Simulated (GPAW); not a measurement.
# CeN: which magnetic order is lowest

Aim: find out whether CeN carries moments, and which collinear order costs least.

Program: GPAW 26.7.0. Level of theory: LDA with U = 6 eV on Ce f; plane waves with GPAW's PAW setups, scalar-relativistic. Results are calculated unless marked as measured.

The database entry behind the starting cell differs from later determinations by our own check (0.1 to 0.3 % short, probably kX units), so it need not match the best structure at ambient conditions.

## Step 1: Set-up

It takes space group Fm-3m (No. 225, cubic). Conventional cell: a = 5.011 Å, b = 5.011 Å, c = 5.011 Å, α = 90.00°, β = 90.00°, γ = 90.00°. Nearest to Ce lie 6 N at 2.51 Å. N has 6 Ce at 2.51 Å nearest. Farther neighbours and most contacts between anions are not listed.

## Step 2: Run 1 (ferro +)

Parallel moments need no larger cell; this start tests for a ferromagnetic state only. A Hubbard U of customary size acts on the open shell; it was not fitted to this crystal.

Contents of order1.py:

```python
import json
import numpy as np
from ase import Atoms
from ase.parallel import paropen, parprint
from gpaw import GPAW

atoms = Atoms(['Ce', 'N'],
    cell=[[0.0, 2.5055, 2.5055],
         [2.5055, 0.0, 2.5055],
         [2.5055, 2.5055, 0.0]],
    scaled_positions=[[0.0, 0.0, 0.0],
         [0.5, 0.5, 0.5]],
    pbc=True,
    magmoms=[1.0, 0.0])
atoms.calc = GPAW(mode={'name': 'pw', 'ecut': 700},
    xc='LDA',
    kpts={'size': (6, 6, 6), 'gamma': True},
    occupations={'name': 'fermi-dirac', 'width': 0.02},
    convergence={'density': 1e-05, 'energy': 1e-05},
    maxiter=200,
    mixer={'name': 'pulay', 'beta': 0.1, 'nmaxold': 3, 'weight': 50},
    setups={'Ce': ':f,6.0'},
    symmetry={'tolerance': 1e-4},
    txt='order1.txt')
e = atoms.get_potential_energy(force_consistent=True)
res = {'free_energy': e, 'energy_sigma0': atoms.get_potential_energy(), 'fermi_energy': atoms.calc.get_fermi_level()}
res['moments'] = atoms.get_magnetic_moments().tolist()
res['total'] = atoms.get_magnetic_moment()
parprint('site moments (muB):', np.round(res['moments'], 3))
parprint(f"total moment: {res['total']:.3f} muB")
parprint(f'free energy: {e:.6f} eV')
atoms.calc.write('order1.gpw')
with paropen('results.json', 'w') as f:
    json.dump(res, f)
```

Launch:

```sh
OMP_NUM_THREADS=1 python3 order1.py > order1.log
```

Numbers of over 12 decimals in the logs are rounded to 6 here.

What it wrote:

```text
site moments (muB): [ 0.071 -0.002]
total moment: 0.084 muB
free energy: -16.991453 eV

--- order1.txt ---
Input parameters:
  mode=PW(ecut=700),
  convergence={'density': 1e-05, 'energy': 1e-05},
  kpts=MonkhorstPack(size=(6, 6, 6), gamma=True),
  maxiter=200,
  mixer=Pulay(name='pulay', nmaxold=3, beta=0.1, weight=50, sigma=0.015, g_ss=None),
  occupations=Occupations(name='fermi-dirac', width=0.02),
  setups={'Ce': ':f,6.0'},
  symmetry=Symmetry(tolerance=0.0001),
  xc=XC(name='LDA')

Diagonalizing LCAO Hamiltonian
Converting LCAO to pw mode

               N

       Ce

Atoms  # Å, Bohr magnetons
|   | symbol |        x |        y |        z |    initial magnetic moments |
|---|--------|----------|----------|----------|-----------------------------|
| 0 |     Ce | 0.000000 | 0.000000 | 0.000000 | ( 0.0000,  0.0000,  1.0000) |
| 1 |      N | 2.505500 | 2.505500 | 2.505500 | ( 0.0000,  0.0000,  0.0000) |

Unit cell  # Å
| periodic |        x |        y |        z |  lengths |    angles |
|----------|----------|----------|----------|----------|-----------|
|      yes | 0.000000 | 2.505500 | 2.505500 | 3.543312 | 60.000000 |
|      yes | 2.505500 | 0.000000 | 2.505500 | 3.543312 | 60.000000 |
|      yes | 2.505500 | 2.505500 | 0.000000 | 3.543312 | 60.000000 |

Number of symmetries: 48

BZ-sampling:
  Number of BZ points: 216
  Number of IBZ points: 16

  Monkhorst-Pack size: [6, 6, 6]
  Monkhorst-Pack shift: [0.083333, 0.083333, 0.083333]

K-points  # in reciprocal-cell coordinates
|     |                                coordinates |     weight |
|-----|--------------------------------------------|------------|
|   0 | (  0.00000000,   0.00000000,   0.00000000) | 0.00462963 |
|   1 | (  0.16666667,   0.16666667,   0.00000000) | 0.02777778 |
|   2 | (  0.16666667,   0.16666667,   0.16666667) | 0.03703704 |
|   3 | (  0.33333333,   0.16666667,   0.16666667) | 0.05555556 |
|   4 | (  0.33333333,   0.33333333,  -0.33333333) | 0.05555556 |
|   5 | (  0.33333333,   0.33333333,   0.00000000) | 0.02777778 |
|   6 | (  0.33333333,   0.33333333,   0.16666667) | 0.11111111 |
|   7 | (  0.33333333,   0.33333333,   0.33333333) | 0.03703704 |
|   8 | (  0.50000000,   0.33333333,  -0.33333333) | 0.11111111 |
|   9 | (  0.50000000,   0.33333333,  -0.16666667) | 0.05555556 |
| ... |                                            |            |
|  15 | (  0.50000000,   0.50000000,   0.50000000) | 0.01851852 |

Plane wave coefficients: 1363
Cutoff: 700.0 eV

Spin-components: 2 (collinear spins)
Bands:           15
Projectors:      13
Spin-degeneracy: 1
Datatype:        complex128

Parallelization:
  kpt:    1
  domain: 1
  band:   1

Density:
  Valence electrons: 17.0
  Components: 2
  Grid points: [24 24 24]
  Charge: 0.0  # |e|

Potential:
  Grid points: [24 24 24]

species:
  Ce:
    name:    Cerium
    Z:       58.0
    valence: 12
    core:    46
    charge:  0.0  # [|e|]
    Hubbard: {U: 6.0,  # eV
              l: 3,
              scale: True}
    compensation charges:
      type: gauss
      rc: 0.35  # [Å]
      lmax: 2
    cutoffs:
      filter: 1.17  # [Å]
      core: 2.14  # [Å]
    projectors
    | kind |    occ | energy [eV] | rcut [Å] |
    |------|--------|-------------|----------|
    |   5s |  2.000 |     -40.728 |    1.164 |
    |   6s |  2.000 |      -3.881 |    1.164 |
    |   5p |  6.000 |     -23.302 |    1.164 |
    |   6p |  0.000 |      -1.409 |    1.164 |
    |   5d |  1.000 |      -3.179 |    1.164 |
    |   4f |  1.000 |      -5.608 |    1.164 |
    |    d |        |      24.032 |    1.164 |
    |    f |        |      21.603 |    1.164 |

    Using partial waves for Ce as LCAO basis

  N:
    name:    Nitrogen
    Z:       7.0
    valence: 5
    core:    2
    charge:  0.0  # [|e|]
    compensation charges:
      type: gauss
      rc: 0.18  # [Å]
      lmax: 2
    cutoffs:
      filter: 1.11  # [Å]
      core: 0.96  # [Å]
    projectors
    | kind |    occ | energy [eV] | rcut [Å] |
    |------|--------|-------------|----------|
    |   2s |  2.000 |     -18.420 |    0.603 |
    |   2p |  3.000 |      -7.237 |    0.529 |
    |    s |        |       8.791 |    0.603 |
    |    p |        |      19.974 |    0.529 |
    |    d |        |       0.000 |    0.577 |

    Using partial waves for N as LCAO basis

Reference energy: -242396.426369  # eV

eigensolver:
  PPCG
  Converge bands: occupied
  niter=2

density mixing:
  Pulay-Mixer
  Linear mixing parameters: 0.1
  Old densities: 3
  Fourier metric: weight=50, sigma=0.015

occupation numbers:
  Fermi-Dirac:
    width: 0.0200  # eV

poisson solver:
  ecut: 5600.0  # eV

xc functional:
  name: None

convergence criteria:
- Maximum integral of absolute [dens]ity change: 1e-05 electrons / valence electron
- Maximum [total energy] change in last 3 cyles: 1e-05 eV / valence electron
- Maximum integral of absolute [eigenst]ate change: 4e-08 eV^2 / valence electron
maximum number of iterations: 200

SCF iterations
|iter     |      energy | eigst |  dens |  magmom |
|---------|-------------|-------|-------|---------|
|iter:   1|       0s |  -17.961542 | -0.05 |       |  +0.9964|
|iter:   2|       2s |  -17.303676 | -0.38 | -0.80 |  +0.9182|
|iter:   3|       4s |  -16.981370 | -0.47 | -0.92 |  +0.7802|
|iter:   4|       6s |  -17.032884 | -1.08 | -1.13 |  +0.5610|
|iter:   5|       8s |  -16.968371 | -1.38 | -1.25 |  +0.5580|
|iter:   6|      10s |  -16.969157 | -2.11 | -1.34 |  +0.5294|
|iter:   7|      12s |  -16.974890 | -2.38 | -1.38 |  +0.4593|
|iter:   8|      14s |  -16.981714 | -3.17 | -1.45 |  +0.3620|
|iter:   9|      16s |  -16.986525 | -3.16 | -1.58 |  +0.2730|
|iter:  10|      18s |  -16.987765 | -3.30 | -1.73 |  +0.2229|
[... 12 iterations left out ...]
|iter:  23|      42s |  -16.991139c| -6.01 | -3.69 |  +0.0847|
|iter:  24|      44s |  -16.991139c| -7.31 | -4.02 |  +0.0845|
|iter:  25|      46s |  -16.991141c| -6.51 | -4.10 |  +0.0840|
|iter:  26|      48s |  -16.991141c| -7.61c| -4.41 |  +0.0840|
|iter:  27|      49s |  -16.991141c| -7.87c| -4.46 |  +0.0838|
|iter:  28|      50s |  -16.991141c| -7.86c| -4.63 |  +0.0836|
|iter:  29|      51s |  -16.991141c| -7.94c| -4.85 |  +0.0836|
|iter:  30|      52s |  -16.991141c| -8.28c| -4.84 |  +0.0836|
|iter:  31|      53s |  -16.991141c| -7.92c| -4.87 |  +0.0836|
|iter:  32|      55s |  -16.991141c| -7.87c| -5.33c|  +0.0836|

Converged in 32 steps
Energy contributions relative to reference atoms: (reference = -242396.426369)

Energy contributions:
  Kinetic:         -41.373318
  Coulomb:          32.288125
  Zero:              2.225328
  External:          0.000000
  Xc:              -10.130965
  Entropy:          -0.000623
  Spinorbit:         0.000000
  ----------------------------
  Free energy:     -16.991453
  Extrapolated:    -16.991141

dipole moment: (-32.948093, -32.948093, -32.948093)  # |e|*Ang

Total magnetic moment: (0.000000, 0.000000, 0.083598)

Local magnetic moments
|        x |        y |         z |
|----------|----------|-----------|
| 0.000000 | 0.000000 |  0.071268 |  # Ce   0
| 0.000000 | 0.000000 | -0.001674 |  # N    1

Fermi level: 13.075
Eigenvalues  # (at kpt = [0.000, 0.000, 0.000])
| band index |      eig [eV] | occ [0-1] |      eig [eV] | occ [0-1] |
|------------|---------------|-----------|---------------|-----------|
|          0 |       -22.786 |     1.000 |       -22.752 |     1.000 |
|          1 |        -4.259 |     1.000 |        -4.230 |     1.000 |
|          2 |        -4.259 |     1.000 |        -4.230 |     1.000 |
|          3 |        -4.259 |     1.000 |        -4.230 |     1.000 |
|          4 |        -0.365 |     1.000 |        -0.365 |     1.000 |
|          5 |        10.943 |     1.000 |        10.955 |     1.000 |
|          6 |        10.943 |     1.000 |        10.955 |     1.000 |
|          7 |        10.943 |     1.000 |        10.955 |     1.000 |
|          8 |        13.234 |     0.000 |        13.642 |     0.000 |
|          9 |        14.215 |     0.000 |        14.236 |     0.000 |
|         10 |        14.215 |     0.000 |        14.236 |     0.000 |
|         11 |        14.215 |     0.000 |        14.236 |     0.000 |
|         12 |        14.477 |     0.000 |        14.527 |     0.000 |
|         13 |        14.477 |     0.000 |        14.527 |     0.000 |
|         14 |        14.477 |     0.000 |        14.527 |     0.000 |

No gap
No difference between direct/indirect transitions
```

Elapsed: 64 s, on 1 MPI rank of Intel Xeon Platinum 8259CL at 2.50GHz (Skylake/Cascade Lake), shared host; peak memory 0.2 GiB.

Numbers from this step:

```
magnetization  : 0.08360 μB
final state    : weakly magnetic
largest moment : 0.07127 μB
```

After 32 cycles the largest moment is only 0.071 μB.

## Step 3: Start 2: antiferro q=(0,0,1/2) +-

An opposed order shows whether the pairs that it reverses prefer unlike signs.

The cell is doubled to 4 atoms to hold this order. Its mesh is chosen so that both cells sample the same points.

order2.py is the script of step 2 with these lines changed:

```diff
@@ -6,13 +6,15 @@
 
-atoms = Atoms(['Ce', 'N'],
+atoms = Atoms(['Ce', 'Ce', 'N', 'N'],
     cell=[[0.0, 2.5055, 2.5055],
          [2.5055, 0.0, 2.5055],
-         [2.5055, 2.5055, 0.0]],
+         [5.011, 5.011, 0.0]],
     scaled_positions=[[0.0, 0.0, 0.0],
-         [0.5, 0.5, 0.5]],
+         [0.0, 0.0, 0.5],
+         [0.5, 0.5, 0.25],
+         [0.5, 0.5, 0.75]],
     pbc=True,
-    magmoms=[1.0, 0.0])
+    magmoms=[1.0, -1.0, 0.0, 0.0])
 atoms.calc = GPAW(mode={'name': 'pw', 'ecut': 700},
     xc='LDA',
-    kpts={'size': (6, 6, 6), 'gamma': True},
+    kpts={'size': (6, 6, 3), 'gamma': True},
     occupations={'name': 'fermi-dirac', 'width': 0.02},
@@ -23,3 +25,3 @@
     symmetry={'tolerance': 1e-4},
-    txt='order1.txt')
+    txt='order2.txt')
 e = atoms.get_potential_energy(force_consistent=True)
@@ -31,3 +33,3 @@
 parprint(f'free energy: {e:.6f} eV')
-atoms.calc.write('order1.gpw')
+atoms.calc.write('order2.gpw')
 with paropen('results.json', 'w') as f:
```

Launch:

```sh
OMP_NUM_THREADS=1 python3 order2.py > order2.log
```

What it wrote:

```text
Input parameters:
  mode=PW(ecut=700),
  convergence={'density': 1e-05, 'energy': 1e-05},
  kpts=MonkhorstPack(size=(6, 6, 3), gamma=True),
  maxiter=200,
  mixer=Pulay(name='pulay', nmaxold=3, beta=0.1, weight=50, sigma=0.015, g_ss=None),
  occupations=Occupations(name='fermi-dirac', width=0.02),
  setups={'Ce': ':f,6.0'},
  symmetry=Symmetry(tolerance=0.0001),
  xc=XC(name='LDA')

Diagonalizing LCAO Hamiltonian
Converting LCAO to pw mode

                       N
               N

               Ce
       Ce

Atoms  # Å, Bohr magnetons
|   | symbol |        x |        y |        z |    initial magnetic moments |
|---|--------|----------|----------|----------|-----------------------------|
| 0 |     Ce | 0.000000 | 0.000000 | 0.000000 | ( 0.0000,  0.0000,  1.0000) |
| 1 |     Ce | 2.505500 | 2.505500 | 0.000000 | ( 0.0000,  0.0000, -1.0000) |
| 2 |      N | 2.505500 | 2.505500 | 2.505500 | ( 0.0000,  0.0000,  0.0000) |
| 3 |      N | 5.011000 | 5.011000 | 2.505500 | ( 0.0000,  0.0000,  0.0000) |

Number of symmetries: 4

BZ-sampling:
  Number of BZ points: 108
  Number of IBZ points: 34

  Monkhorst-Pack size: [6, 6, 3]
  Monkhorst-Pack shift: [0.083333, 0.083333, 0.0]

Plane wave coefficients: 2713
Cutoff: 700.0 eV

Spin-components: 2 (collinear spins)
Bands:           25
Projectors:      26
Spin-degeneracy: 1
Datatype:        complex128

Parallelization:
  kpt:    1
  domain: 1
  band:   1

Density:
  Valence electrons: 34.0
  Components: 2
  Grid points: [24 24 45]
  Charge: 0.0  # |e|

Potential:
  Grid points: [24 24 45]

[... setups left out ...]
Reference energy: -484792.852738  # eV

convergence criteria:
- Maximum integral of absolute [dens]ity change: 1e-05 electrons / valence electron
- Maximum [total energy] change in last 3 cyles: 1e-05 eV / valence electron
- Maximum integral of absolute [eigenst]ate change: 4e-08 eV^2 / valence electron
maximum number of iterations: 200

SCF iterations
|iter     |      energy | eigst |  dens |  magmom |
|---------|-------------|-------|-------|---------|
|iter:   1|       0s |  -35.948313 | +0.44 |       |  +0.0000|
|iter:   2|      10s |  -34.626994 | -0.12 | -0.82 |  -0.0000|
|iter:   3|      19s |  -33.984875 | +0.19 | -0.94 |  -0.0000|
|iter:   4|      29s |  -34.118045 | -0.53 | -1.18 |  -0.0000|
|iter:   5|      39s |  -33.934299 | -0.75 | -1.20 |  -0.0000|
|iter:   6|      48s |  -33.947757 | -1.04 | -1.40 |  -0.0000|
|iter:   7|      58s |  -33.941799 | -1.64 | -1.49 |  -0.0000|
|iter:   8|      68s |  -34.000099 | -1.13 | -1.50 |  +0.0000|
|iter:   9|      78s |  -33.957245 | -1.10 | -1.64 |  -0.0000|
|iter:  10|      87s |  -33.963837 | -2.53 | -1.83 |  +0.0000|
[... 34 iterations left out ...]
|iter:  45|     404s |  -33.977522c| -7.15 | -4.12 |  -0.0031|
|iter:  46|     410s |  -33.977520c| -7.48c| -4.10 |  -0.0030|
|iter:  47|     419s |  -33.977525c| -7.10 | -4.09 |  -0.0033|
|iter:  48|     425s |  -33.977525c| -7.90c| -4.13 |  -0.0033|
|iter:  49|     433s |  -33.977529c| -7.13 | -4.13 |  -0.0034|
|iter:  50|     439s |  -33.977528c| -7.85c| -4.14 |  -0.0034|
|iter:  51|     445s |  -33.977526c| -7.67c| -4.14 |  -0.0034|
|iter:  52|     455s |  -33.977537c| -6.21 | -4.13 |  -0.0028|
|iter:  53|     462s |  -33.977538c| -7.10 | -4.21 |  -0.0027|
|iter:  54|     471s |  -33.977540c| -6.46 | -4.23 |  -0.0023|
```

It took 8.3 min on 1 MPI rank; peak memory 0.31 GiB.

The run was cut off at its time limit.

It was cut off while still iterating. More time helps where the residual falls; where it has stalled, the mixing must change.

## Step 4: Run 3 (antiferro q=(0,1/2,1/2) +-)

Reversing part of the moments tests the sign of the couplings between them.

The cell is doubled to 4 atoms to hold this order. Its mesh is chosen so that both cells sample the same points.

order3.py is the script of step 3 with these lines changed:

```diff
@@ -8,8 +8,8 @@
     cell=[[0.0, 2.5055, 2.5055],
-         [2.5055, 0.0, 2.5055],
-         [5.011, 5.011, 0.0]],
+         [5.011, 0.0, 5.011],
+         [5.011, 2.5055, 2.5055]],
     scaled_positions=[[0.0, 0.0, 0.0],
-         [0.0, 0.0, 0.5],
-         [0.5, 0.5, 0.25],
-         [0.5, 0.5, 0.75]],
+         [0.0, 0.5, 0.0],
+         [0.5, 0.0, 0.5],
+         [0.5, 0.5, 0.5]],
     pbc=True,
@@ -18,3 +18,3 @@
     xc='LDA',
-    kpts={'size': (6, 6, 3), 'gamma': True},
+    kpts={'size': (6, 3, 6), 'gamma': True},
     occupations={'name': 'fermi-dirac', 'width': 0.02},
@@ -25,3 +25,3 @@
     symmetry={'tolerance': 1e-4},
-    txt='order2.txt')
+    txt='order3.txt')
 e = atoms.get_potential_energy(force_consistent=True)
@@ -33,3 +33,3 @@
 parprint(f'free energy: {e:.6f} eV')
-atoms.calc.write('order2.gpw')
+atoms.calc.write('order3.gpw')
 with paropen('results.json', 'w') as f:
```

Launch:

```sh
OMP_NUM_THREADS=1 python3 order3.py > order3.log
```

What it wrote:

```text
UserWarning: The angles between your unit-cell vectors are 30.0, 54.7 and 60.0 degrees.  Results may be wrong!  Please Niggli-reduce your unit-cell so that the angles are closer to 90 degrees:

  from ase.build import niggli_reduce
  niggli_reduce(atoms)

UserWarning: Initial realspace grid (24,45,40) inconsistent with symmetries.
UserWarning: Using symmetrized grid: (45,45,45).

--- order3.txt ---
Input parameters:
  mode=PW(ecut=700),
  convergence={'density': 1e-05, 'energy': 1e-05},
  kpts=MonkhorstPack(size=(6, 3, 6), gamma=True),
  maxiter=200,
[...]
|---------|-------------|-------|-------|---------|
|iter:   1|       0s |  -35.951158 | +0.44 |       |  -0.0000|
|iter:   2|      29s |  -34.626194 | -0.12 | -0.82 |  +0.0000|
|iter:   3|      58s |  -33.983593 | +0.20 | -0.95 |  -0.0000|
|iter:   4|      88s |  -34.044854 | -0.60 | -1.18 |  +0.0001|
|iter:   5|     118s |  -33.935678 | -1.02 | -1.23 |  -0.0000|
|iter:   6|     147s |  -33.945917 | -1.18 | -1.40 |  +0.0000|
[...]
|iter:  15|     434s |  -33.970266 | -4.15 | -2.23 |  -0.0000|
|iter:  16|     469s |  -33.975773 | -2.94 | -2.24 |  -0.0001|
|iter:  17|     502s |  -33.976573 | -2.80 | -2.55 |  -0.0001|
|iter:  18|     538s |  -33.976549 | -3.51 | -2.82 |  -0.0001|
```

Run time: 11 min. Hardware: 1 MPI rank; peak memory 0.5 GiB.

The program warns that the cell vectors are strongly skewed. A reduced cell would be the safer input.

The run was cut off at its time limit.

The skewed cell forces a large grid; a reduced cell would run far faster.

(Part 1 of 2 ends here.)

[Logs and program files are shortened in this print: banners, set-up blocks, solver, clock and traceback lines can be left out without a mark of their own.]

[Logs are printed without paths, hosts, clocks, repeated set-up lines and the standing remarks that a program may print on its own settings, such as how far it seeks lower states.]

[Hosts, paths, dates, database ids (printed as entryN), source tags and the programs' standing remarks are cut or masked in the printed files.]

[Where a cell is said to come from a database of computed structures, the database is the Materials Project.]
